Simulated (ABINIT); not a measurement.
# AgBr (Bromargyrite): G0W0 with ABINIT, start to end, part 2 of 2

Aim: the G0W0 gap of AgBr (Bromargyrite) on PBE, step by step.

ABINIT 10.8.3; PBE and many-body steps on it, plane waves. Known limits of the many-body steps: not at the basis limit; d shell near the gap, gap tends to lie low; no spin-orbit coupling.

So far. Step 2 (Ground state): The gap is indirect, with the least direct gap 1.87 eV higher. Step 3 (Bands along the symmetry lines): The gap is 0.676 eV, as in the run before at this level.

## Step 4: Empty states on the mesh, 6×6×6 mesh, 330 bands

Level of this step: DFT, PBE, plane waves, norm-conserving pseudopotentials (ABINIT).

The sums over transitions need many empty states on a uniform mesh; this step solves for them.

File run.abi:

```
acell 3*1.0 Angstrom
rprim 
  0.000000000000 2.887250000000 2.887250000000
  2.887250000000 0.000000000000 2.887250000000
  2.887250000000 2.887250000000 0.000000000000
ntypat 2
znucl 47 35
natom 2
typat 1 2
xred 
  0.000000000000 0.000000000000 0.000000000000
  0.500000000000 0.500000000000 0.500000000000
pp_dirpath "pseudos"
pseudos "Ag.upf, Br.upf"
ecut 37
ngkpt 6 6 6
nshiftk 1
shiftk 0 0 0
kptopt 1
chksymbreak 0
irdden 1
istwfk *1
nband 330
prtvol 0
optdriver 6
gwr_task "HDIAGO"
paral_kgb 0
occopt 1
indata_prefix "in"
outdata_prefix "out"
tmpdata_prefix "tmp"
```

Command:

```
$ OMP_NUM_THREADS=1 mpirun -n 8 abinit run.abi > log
```

Numbers of over 12 decimals in the logs are rounded to 6 here.

Output:

```text
[banner, memory and clock lines left out]
.Version 10.8.3 of ABINIT. v10.8.2 released Aug 2026.

 Symmetries : space group Fm -3 m (#225); Bravais cF (face-center cubic)
[... echo of the input left out ...]
== DATASET  1 ==================================================================
-   mpi_nproc: 8, omp_nthreads: 1 (-1 if OMP is not activated)

--- !DatasetInfo
iteration_state: {dtset: 1, }
dimensions: {natom: 2, nkpt: 16, mband: 330, nsppol: 1, nspinor: 1, nspden: 1, mpw: 3515, }
cutoff_energies: {ecut:  37.0, pawecutdg:  -1.0, }
electrons: {nelect:   2.60000000E+01, charge:   0.00000000E+00, occopt:   1.00000000E+00, tsmear:   1.00000000E-02, }

.Using double precision arithmetic; gwpc =  8

- Reading GS density from: in_DEN

--- Pseudopotential description ------------------------------------------------
- Ag Generated using ONCVPSP code by D. R. Hamann
- 47.00000  19.00000  171031                  znucl, zion, pspdat
12 -101130 2 -1 1538                          pspcod,pspxc,lmax,lloc,mmax
     nproj     2     2     2
  pspatm : epsatm=   27.55768671
         --- l  ekb(1:nproj) -->
             0    9.557566   -0.414742
             1    3.443234   -0.133519
             2   -1.597169   -0.391124
 pspatm: atomic psp has been read  and splines computed

- Br Generated using ONCVPSP code by D. R. Hamann
- 35.00000   7.00000  171031                  znucl, zion, pspdat
12 -101130 2 -1 1098                          pspcod,pspxc,lmax,lloc,mmax
     nproj     2     2     2
  pspatm : epsatm=   11.64859065
         --- l  ekb(1:nproj) -->
             0    8.455549    0.878460
             1    5.292495    0.880691
             2    2.589748    0.385882
 pspatm: atomic psp has been read  and splines computed

   1.01936321E+03                                ecore*ucvol(ha*bohr**3)

 Total charge density [el/Bohr^3]
)     Maximum=    2.1427E+00  at reduced coord.    0.0667    0.9111    0.9778
)     Minimum=    2.0579E-03  at reduced coord.    0.5111    0.4889    0.4889
   Integrated=    2.6000E+01

 === KS gaps after direct diagonalization ===
 Indirect band gap semiconductor
 Fundamental gap:     0.676 (eV)
   VBM:     4.662 (eV) at k: [ 5.0000E-01,  0.0000E+00,  0.0000E+00]
   CBM:     5.338 (eV) at k: [ 0.0000E+00,  0.0000E+00,  0.0000E+00]
 Direct gap:         2.544 (eV) at k: [ 0.0000E+00,  0.0000E+00,  0.0000E+00]

== END DATASET(S) ==============================================================

 -outvars: echo values of variables after computation  --------
           etotal      0.0000000000E+00
            nband         330
             nkpt          16
          spgroup         225
 [... the other variables as echoed above ...]

 Calculation completed.
```

Elapsed: 59 s, on 8 MPI ranks of Arm Neoverse V2, shared host; peak memory 5.8 GiB; 7.9 min of CPU time.

This step gave:

| Property | Result |
| --- | --- |
| gap | 0.6764 eV |
| k of the valence top | 0.5, 0, 0 |
| k of the conduction bottom | 0, 0, 0 |
| least direct gap | 2.544 eV |
| k points computed | 16 |
| lowest point of the top converged band, above the valence top | 186.8742 eV |

On this mesh the gap is 0.676 eV.

## Step 5: Screening, 6×6×6 mesh, 322 bands, screening to 272.1 eV

The RPA dielectric matrix is built and inverted for each q.

This step: RPA screening on PBE, plane waves, norm-conserving pseudopotentials.

run.abi, as its differences from that of step 4:

```diff
@@ -20,10 +20,11 @@
 chksymbreak 0
-irdden 1
 istwfk *1
-nband 330
-prtvol 0
-optdriver 6
-gwr_task "HDIAGO"
-paral_kgb 0
 occopt 1
+irdwfk 1
+optdriver 3
+nband 322
+ecuteps 10
+inclvkb 2
+awtr 1
+symchi 1
 indata_prefix "in"
```

Output:

```text
.Version 10.8.3 of ABINIT. v10.8.2 released Aug 2026.

 Symmetries : space group Fm -3 m (#225); Bravais cF (face-center cubic)
[... echo of the input left out ...]
== DATASET  1 ==================================================================
-   mpi_nproc: 8, omp_nthreads: 1 (-1 if OMP is not activated)

--- !DatasetInfo
iteration_state: {dtset: 1, }
dimensions: {natom: 2, nkpt: 16, mband: 322, nsppol: 1, nspinor: 1, nspden: 1, mpw: 3515, }
cutoff_energies: {ecut:  37.0, pawecutdg:  -1.0, }
electrons: {nelect:   2.60000000E+01, charge:   0.00000000E+00, occopt:   1.00000000E+00, tsmear:   1.00000000E-02, }

 SCREENING: Calculation of the susceptibility and dielectric matrices

 Based on a program developped by R.W. Godby, V. Olevano, G. Onida, and L. Reining.
 Incorporated in ABINIT by V. Olevano, G.-M. Rignanese, and M. Torrent.
.Using double precision arithmetic ; gwpc =  8

[... cell and pseudopotentials left out ...]
--------------------------------------------------------------------------------

 ==== K-mesh for the wavefunctions ====
 Number of points in the irreducible wedge :    16
[... list of points left out ...]
 Together with 48 symmetry operations and time-reversal symmetry
 yields   216 points in the full Brillouin Zone.

 ==== Q-mesh for the screening function ====
 Number of points in the irreducible wedge :    16
[... list of points left out ...]
 Together with 48 symmetry operations and time-reversal symmetry
 yields   216 points in the full Brillouin Zone.

 setmesh: FFT mesh size selected  =    32x   32x   32
          total number of points  =        32768

 vcoul_init : cutoff-mode = AUXILIARY_FUNCTION
 q-points for optical limit:   1
     1)      0.000010    0.000020    0.000030

- screening: taking advantage of time-reversal symmetry
- Maximum band index for partially occupied states nbvw = 13
- Remaining bands to be divided among processors   nbcw = 309
- Number of bands treated by each node ~38

 Number of electrons calculated from density =   26.0000; Expected =   26.0000
 average of density, n =  0.080038
 r_s =    1.4395
 omega_plasma =   27.2899 [eV]

 calculating chi0 at frequencies [eV] :
  1    0.000000E+00    0.000000E+00
  2    0.000000E+00    2.728993E+01

--------------------------------------------------------------------------------
  q-point number  1        q = ( 0.000000, 0.000000, 0.000000) [r.l.u.]
--------------------------------------------------------------------------------
[... chi0 elements left out ...]
 For q-point:  0.000010 0.000020 0.000030
  dielectric constant =   5.9522
  dielectric constant without local fields =   6.4975

  Average fulfillment of the sum rule on Im[epsilon] for q-point    1 :     91.47  [%]
[... wings left out ...]
  q-point number  2        q = ( 0.166667, 0.000000, 0.000000) [r.l.u.]
--------------------------------------------------------------------------------
[... chi0 elements left out ...]
  Average fulfillment of the sum rule on Im[epsilon] for q-point    2 :     98.24  [%]

 [... 14 further q-points ...]
```

It took 11 min on 8 MPI ranks; peak memory 5.2 GiB.

Numbers from this step:

| Quantity | Value |
| --- | --- |
| ε∞ with local fields, on this mesh, along the program's q direction | 5.952 |
| the same without local fields | 6.497 |
| plasma frequency | 27.29 eV |
| plane waves in the screening matrix | 531 |

Local fields lower ε∞ by 8 %.

## Step 6: Self-energy, 6×6×6 mesh, 322 bands, screening to 272.1 eV

The self-energy is evaluated for the states that the input lists, and the levels follow from it, in one-shot runs by the linearised quasiparticle equation.

This step: G0W0 on PBE, plane waves, norm-conserving pseudopotentials.

run.abi, as its differences from that of step 5:

```diff
@@ -23,8 +23,17 @@
 irdwfk 1
-optdriver 3
+optdriver 4
 nband 322
+gwcalctyp 0
+ecutsigx 37
+symsigma 1
+nkptgw 2
+kptgw 
+  0.5000000000 0.0000000000 0.0000000000
+  0.0000000000 0.0000000000 0.0000000000
+bdgw 
+  12 15
+  11 17
 ecuteps 10
-inclvkb 2
-awtr 1
-symchi 1
+irdscr 1
+ppmodel 1
 indata_prefix "in"
```

Output:

```text
.Version 10.8.3 of ABINIT. v10.8.2 released Aug 2026.

 Symmetries : space group Fm -3 m (#225); Bravais cF (face-center cubic)
[... echo of the input left out ...]
== DATASET  1 ==================================================================
-   mpi_nproc: 8, omp_nthreads: 1 (-1 if OMP is not activated)

--- !DatasetInfo
iteration_state: {dtset: 1, }
dimensions: {natom: 2, nkpt: 16, mband: 322, nsppol: 1, nspinor: 1, nspden: 1, mpw: 3515, }
cutoff_energies: {ecut:  37.0, pawecutdg:  -1.0, }
electrons: {nelect:   2.60000000E+01, charge:   0.00000000E+00, occopt:   1.00000000E+00, tsmear:   1.00000000E-02, }

 SIGMA: Calculation of the GW corrections

 Based on a program developped by R.W. Godby, V. Olevano, G. Onida, and L. Reining.
 Incorporated in ABINIT by V. Olevano, G.-M. Rignanese, and M. Torrent.
.Using double precision arithmetic ; gwpc =  8

[... cell and pseudopotentials left out ...]
--------------------------------------------------------------------------------

 ==== K-mesh for the wavefunctions ====
 Number of points in the irreducible wedge :    16
[... list of points left out ...]
 Together with 48 symmetry operations and time-reversal symmetry
 yields   216 points in the full Brillouin Zone.

 ==== Q-mesh for screening function ====
 Number of points in the irreducible wedge :    16
[... list of points left out ...]
 Together with 48 symmetry operations and time-reversal symmetry
 yields   216 points in the full Brillouin Zone.

 vcoul_init : cutoff-mode = AUXILIARY_FUNCTION
 q-points for optical limit:   1
     1)      0.000010    0.000020    0.000030
 setmesh: FFT mesh size selected  =    45x   45x   45
          total number of points  =        91125

 Number of electrons calculated from density =   26.0000; Expected =   26.0000
 average of density, n =  0.080038
 r_s =    1.4395
 omega_plasma =   27.2899 [eV]

 === KS Band Gaps ===
  >>>> For spin  1
   Minimum direct gap =   2.5442 [eV], located at k-point      :   0.0000  0.0000  0.0000
   Fundamental gap    =   0.6764 [eV], Top of valence bands at :   0.5000  0.0000  0.0000
                                       Bottom of conduction at :   0.0000  0.0000  0.0000
 SIGMA fundamental parameters:
 PLASMON POLE MODEL  1
 number of plane-waves for SigmaX                 3479
 number of plane-waves for SigmaC and W            531
 number of plane-waves for wavefunctions          3479
 number of bands                                   322
 number of independent spin polarizations            1
 number of spinorial components                      1
 number of k-points in IBZ                          16
 number of q-points in IBZ                          16
 number of symmetry operations                      48
 number of k-points in BZ                          216
 number of q-points in BZ                          216
 number of frequencies for dSigma/dE                 9
 frequency step for dSigma/dE [eV]                0.25
 number of omega for Sigma on real axis              0
 max omega for Sigma on real axis  [eV]           0.00
 zcut for avoiding poles [eV]                     0.10

 EPSILON^-1 parameters (SCR file):
 dimension of the eps^-1 matrix on file            531
 dimension of the eps^-1 matrix used               531
 number of plane-waves for wavefunctions          3479
 number of bands                                   322
 number of q-points in IBZ                          16
 number of frequencies                               2
 number of real frequencies                          1
 number of imag frequencies                          1

 matrix elements of self-energy operator (all in [eV])

 Perturbative Calculation

--- !SelfEnergy_ee
iteration_state: {dtset: 1, }
kpoint     : [   0.500,    0.000,    0.000, ]
spin       : 1
KS_gap     :    3.789
QP_gap     :    4.751
Delta_QP_KS:    0.962
data: !SigmaeeData |
     Band     E0 <VxcDFT>   SigX SigC(E0)      Z dSigC/dE  Sig(E)    E-E0       E
       12   4.662 -19.753 -24.007   3.053   0.795  -0.258 -20.708  -0.955   3.707
       13   4.662 -19.753 -24.007   3.053   0.795  -0.258 -20.708  -0.955   3.707
       14   8.451  -8.739  -4.786  -3.944   0.832  -0.201  -8.732   0.007   8.458
       15  11.151 -13.265  -7.277  -5.300   0.795  -0.258 -12.718   0.547  11.698

--- !SelfEnergy_ee
iteration_state: {dtset: 1, }
kpoint     : [   0.000,    0.000,    0.000, ]
spin       : 1
KS_gap     :    2.544
QP_gap     :    3.813
Delta_QP_KS:    1.269
data: !SigmaeeData |
     Band     E0 <VxcDFT>   SigX SigC(E0)      Z dSigC/dE  Sig(E)    E-E0       E
       11   2.794 -13.184 -16.650   2.035   0.796  -0.257 -14.322  -1.138   1.656
       12   2.794 -13.184 -16.650   2.035   0.796  -0.257 -14.322  -1.138   1.656
       13   2.794 -13.184 -16.650   2.035   0.796  -0.257 -14.322  -1.138   1.656
       14   5.338 -10.527  -6.644  -3.724   0.826  -0.211 -10.396   0.131   5.469
       15  14.594 -11.302  -6.464  -4.471   0.816  -0.225 -11.003   0.299  14.893
       16  14.594 -11.302  -6.464  -4.471   0.816  -0.225 -11.003   0.299  14.893
       17  14.594 -11.302  -6.464  -4.471   0.816  -0.225 -11.003   0.299  14.893

== END DATASET(S) ==============================================================
================================================================================

 -outvars: echo values of variables after computation  --------
           etotal      0.0000000000E+00
            nband         322
             nkpt          16
          spgroup         225
 [... the other variables as echoed above ...]

 Calculation completed.
```

Run time: 1.8 min. Hardware: 8 MPI ranks; peak memory 6 GiB; 14 min of CPU time.

This step gave:

| Property | Result |
| --- | --- |
| G0W0 gap on the points computed | 1.762 eV |
| starting gap on the mesh | 0.6764 eV |
| k of the valence top | 0.5, 0, 0 |
| k of the conduction bottom | 0, 0, 0 |
| Z at the valence top | 0.795 |
| Z at the conduction bottom | 0.826 |
| least direct G0W0 gap on the computed points | 3.813 eV |

The gap on the mesh goes from 0.68 eV to 1.76 eV, a correction of +1.09 eV.

Limits: finite bands, cutoff and mesh; d shell near the gap, gap tends to lie low; no spin-orbit coupling. v1 is the top filled band, c1 the lowest empty one. The levels before and after the correction (eV, zero at the valence-band top of each column):

|  | conduction bottom | valence top |
| --- | --- | --- |
| Kohn-Sham | 0.68 | 0.00 |
| G0W0 | 1.76 | 0.00 |

|  | level | energy (eV) |
| --- | --- | --- |
| Kohn-Sham | (0.5 0 0) v2-v1 | 0.000 |
| Kohn-Sham | (0.5 0 0) c1 | 3.789 |
| Kohn-Sham | (0.5 0 0) c2 | 6.489 |
| Kohn-Sham | Γ v3-v1 | -1.868 |
| Kohn-Sham | Γ c1 | 0.676 |
| Kohn-Sham | Γ c2-c4 | 9.932 |
| G0W0 | (0.5 0 0) v2-v1 | 0.000 |
| G0W0 | (0.5 0 0) c1 | 4.751 |
| G0W0 | (0.5 0 0) c2 | 7.991 |
| G0W0 | Γ v3-v1 | -2.051 |
| G0W0 | Γ c1 | 1.762 |
| G0W0 | Γ c2-c4 | 11.186 |

## Step 7: Where the time went

Times are wall times on 8 MPI ranks of Arm Neoverse V2, shared host, good to a factor of about two.

| step | time | share | memory (GiB) |
| --- | --- | --- | --- |
| ground state | 6.2 s | 1 % | 0.61 |
| bands along the symmetry lines | 8.9 s | 1 % | 0.54 |
| empty states on the mesh | 59 s | 7 % | 5.8 |
| screening | 11 min | 78 % | 5.2 |
| self-energy | 1.8 min | 13 % | 6.0 |

## Step 8: Outcome

```
PBE gap              : 0.68 eV, indirect
G0W0 gap on the mesh : 1.76 eV
GW settings          : 6×6×6 mesh, 322 bands, screening to 272.1 eV, Godby-Needs plasmon pole
known limits         : not at the basis limit; d shell near the gap, gap tends to lie low; no spin-orbit coupling
```

**Reading.** G0W0 moves the gap on the mesh from 0.68 eV to 1.76 eV (+1.09 eV), with Z of 0.80 and 0.83 at the edges. Local fields lower the RPA ε∞ on this mesh from 6.50 to 5.95. Only 2 of the mesh's irreducible points were corrected, so a valley elsewhere could overtake. The dearest step here is «screening». Bands and cutoff are finite, so the gap is not at the basis limit. The miss can reach some tenths of an eV and take either sign; the mesh is an error of its own. In the G0W0 run levels were corrected at 2 k points alone, so a gap called «on the mesh» is the least over those, and an edge elsewhere would be missed. A d shell, filled or nearly so, lies near the gap. One-shot GW converges very slowly in bands there, not always from below, and on a semilocal start the gap tends to come out low; starts rich in exact exchange can overshoot instead. The many-body steps are scalar-relativistic: spin-orbit coupling is not in them.

[Paths, hosts, dates, memory and timing lines, banners, echoed tables and standing remarks are left out of the program output.]

[Logs are printed without paths, hosts, clocks, repeated set-up lines and the standing remarks that a program may print on its own settings, such as how far it seeks lower states.]

[Runs of the session that timed out or met a known fault of the program may be left out.]

[Hosts, paths, dates, database ids (printed as entryN), source tags and the programs' standing remarks are cut or masked in the printed files.]

[G0W0 gaps are taken among the corrected bands and points alone; a level outside them can change the order at an edge.]

[Where the unnamed code stands beside ABINIT at settings called matched, ABINIT's density can come from a denser mesh and the files from another edition; pairs whose starting gaps differed by over 0.03 eV were left out, so agreement reads better than it is.]
